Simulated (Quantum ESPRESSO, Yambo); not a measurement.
In doubt: a PseudoDojo file used here is known to give poor structures and forces, which bears on pressures, cells, forces and phonons.

CuCl (Nantokite), treated twice.

The database entry behind the starting cell differs from later determinations by our own check (0.1 to 0.3 % short, probably kX units), so it need not match the best structure at ambient conditions.

```xyz
2
Lattice="0.0000 2.7028 2.7028 2.7028 0.0000 2.7028 2.7028 2.7028 0.0000" Properties=species:S:1:pos:R:3 pbc="T T T"
Cu    0.0000    0.0000    0.0000
Cl    1.3514    1.3514    1.3514
```

The cell and positions come from the Crystallography Open Database and are kept as given unless a step says otherwise.

The first (Yambo, G0W0 on PBE, norm-conserving files, 4×4×4 mesh, 203 bands, screening to 231.3 eV, Godby-Needs plasmon pole) moved the gap on the mesh from 0.53 eV to 1.13 eV.

What gap does the second give (Yambo, one-shot COHSEX on PBE, norm-conserving files, 4×4×4 mesh, 203 bands, screening to 231.3 eV, static)?

2.12 eV, that is +0.99 eV from the first. The static limit lacks the factor Z and usually overshoots.

In the one-shot COHSEX run levels were corrected at 1 k point alone, so a gap called «on the mesh» is the least over those, and an edge elsewhere would be missed.

The 4×4×4 mesh is coarse for this cell, which bears on the long-range parts of exchange and screening.

Wall times in the study that this comes from, which may hold more runs than are used here (PBE, CuCl, 2 atoms, cutoff 84 Ry), all on 4 MPI ranks of Arm Neoverse V1, shared host:

| program | run | k-mesh | bands | wall time |
| --- | --- | --- | --- | --- |
| Quantum ESPRESSO's pw.x | SCF | 6×6×6 | – | 7.4 s |
| Quantum ESPRESSO's pw.x | states at fixed density | 4×4×4 | 478 | 75 s |

Each time is that of one step. Some steps read the files of earlier runs, which need not all be listed here.

[Paths, hosts, dates, memory and timing lines, banners, echoed tables and standing remarks are left out of the program output.]

[Logs are printed without paths, hosts, clocks, repeated set-up lines and the standing remarks that a program may print on its own settings, such as how far it seeks lower states.]

[Runs of the session that timed out or met a known fault of the program may be left out.]

[Hosts, paths, dates, database ids (printed as entryN), source tags and the programs' standing remarks are cut or masked in the printed files.]

[This study's Quantum ESPRESSO runs used version 7.5.]
